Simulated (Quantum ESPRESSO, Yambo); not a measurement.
Planning a run of Yambo 5.3.0 on BaO2 (Cmmm). The input:

```
HF_and_locXC
gw0
dyson
cohsex
em1s
rim_cut
RandQpts= 1000000
RandGvec= 1 RL
EXXRLvcs= 72 Ry
VXCRLvcs= 288 Ry
Chimod= "HARTREE"
% BndsRnXs
 1 | 79 |
%
NGsBlkXs= 8.5 Ry
% LongDrXs
 1 | 1 | 1 |
%
% GbndRnge
 1 | 79 |
%
DysSolver= "n"
ExtendOut
% QPkrange
 21 | 21 | 10 | 13 |
 1 | 1 | 10 | 13 |
%
```

```sh
OMP_NUM_THREADS=1 mpirun -n 4 yambo -F gw4.in -J gw4 -C gw4 > gw4.log
```

The stored states that it reads are on a 4×4×4 mesh. It takes space group Cmmm (No. 65, orthorhombic). Conventional cell: a = 3.875 Å, b = 7.921 Å, c = 3.664 Å, α = 90.00°, β = 90.00°, γ = 90.00°. Nearest to Ba lie 8 O at 2.77 Å. Nearest to O lie 1 O at 1.52 Å and 4 Ba at 2.77 Å. Farther neighbours and most contacts between anions are not listed.

How long will it take on 4 MPI ranks of Arm Neoverse V2, shared host, and how much memory?

It took 57 s; on shared hardware allow 29 s to 1.9 min. Peak host memory was 1.9 GiB.

The screening grows as filled bands × empty bands × pairs of k points, times the square of the screening basis for the matrix.

[Paths, hosts, dates, memory and timing lines, banners, echoed tables and standing remarks are left out of the program output.]

[Logs are printed without paths, hosts, clocks, repeated set-up lines and the standing remarks that a program may print on its own settings, such as how far it seeks lower states.]

[Runs of the session that timed out or met a known fault of the program may be left out.]

[Hosts, paths, dates, database ids (printed as entryN), source tags and the programs' standing remarks are cut or masked in the printed files.]

[This study's Quantum ESPRESSO runs used version 7.5.]
